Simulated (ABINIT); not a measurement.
An input for ABINIT 10.8.3.22 (patched build) (LiBr (Fm-3m)):

```
acell 3*1.0 Angstrom
rprim 
  0.000000000000 2.750650000000 2.750650000000
  2.750650000000 0.000000000000 2.750650000000
  2.750650000000 2.750650000000 0.000000000000
ntypat 2
znucl 3 35
natom 2
typat 1 2
xred 
  0.000000000000 0.000000000000 0.000000000000
  0.500000000000 0.500000000000 0.500000000000
pp_dirpath "pseudos"
pseudos "Li.upf, Br.upf"
ecut 33
ngkpt 4 4 4
nshiftk 1
shiftk 0 0 0
kptopt 1
chksymbreak 0
istwfk *1
occopt 1
irdwfk 1
optdriver 3
nband 233
ecuteps 7.9
inclvkb 2
awtr 1
symchi 1
gwcalctyp 1
nfreqre 0
nfreqim 8
gwrpacorr 1
indata_prefix "in"
outdata_prefix "out"
tmpdata_prefix "tmp"
```

```sh
abinit run.abi > log
```

Q: Estimate wall time and host memory on 1 MPI rank of Arm Neoverse V2, shared host.

It took 3.9 min; on shared hardware allow 1.9 min to 7.7 min. Peak host memory was 0.93 GiB.

[Paths, hosts, dates, memory and timing lines, banners, echoed tables and standing remarks are left out of the program output.]

[Logs are printed without paths, hosts, clocks, repeated set-up lines and the standing remarks that a program may print on its own settings, such as how far it seeks lower states.]

[Runs of the session that timed out or met a known fault of the program may be left out.]

[Hosts, paths, dates, database ids (printed as entryN), source tags and the programs' standing remarks are cut or masked in the printed files.]

[G0W0 gaps are taken among the corrected bands and points alone; a level outside them can change the order at an edge.]

[Where the unnamed code stands beside ABINIT at settings called matched, ABINIT's density can come from a denser mesh and the files from another edition; pairs whose starting gaps differed by over 0.03 eV were left out, so agreement reads better than it is.]
